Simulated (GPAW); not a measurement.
Planning a run of GPAW 26.7.0 on CsH (Pm-3m). The input:

```python
import json
import numpy as np
from gpaw.mpi import world
from gpaw import GPAW

calc = GPAW('gs.gpw').fixed_density(kpts={'size': (6, 6, 6), 'gamma': True},
    nbands=107,
    convergence={'bands': 92},
    txt='nscf.txt')
calc.write('full.gpw', mode='all')
res = {}
kpts = calc.get_ibz_k_points()
res['kpts'] = kpts
res['eigenvalues'] = [calc.get_eigenvalues(kpt=k) for k in range(len(kpts))]
res['n_electrons'] = calc.get_number_of_electrons()

if world.rank == 0:
    with open('result.json', 'w') as f:
        json.dump(res, f, default=lambda x: x.tolist())
```

```sh
mpirun -n 4 gpaw python run.py
```

The stored states that it reads are on a 6×6×6 mesh. Symmetry: Pm-3m, No. 221, cubic system. The conventional cell has a = 3.818 Å, b = 3.818 Å, c = 3.818 Å, α = 90.00°, β = 90.00°, γ = 90.00°. Cs has 8 H at 3.31 Å nearest. Nearest to H lie 8 Cs at 3.31 Å. Farther neighbours are not listed.

Q: Estimate wall time and host memory on 4 MPI ranks of Arm Neoverse V2, shared host.

It took 23 s; on shared hardware allow 11 s to 45 s. Peak host memory was 0.74 GiB.

[Paths, hosts, dates, memory and timing lines, banners, echoed tables and standing remarks are left out of the program output.]

[Logs are printed without paths, hosts, clocks, repeated set-up lines and the standing remarks that a program may print on its own settings, such as how far it seeks lower states.]

[Runs of the session that timed out or met a known fault of the program may be left out.]

[Hosts, paths, dates, database ids (printed as entryN), source tags and the programs' standing remarks are cut or masked in the printed files.]
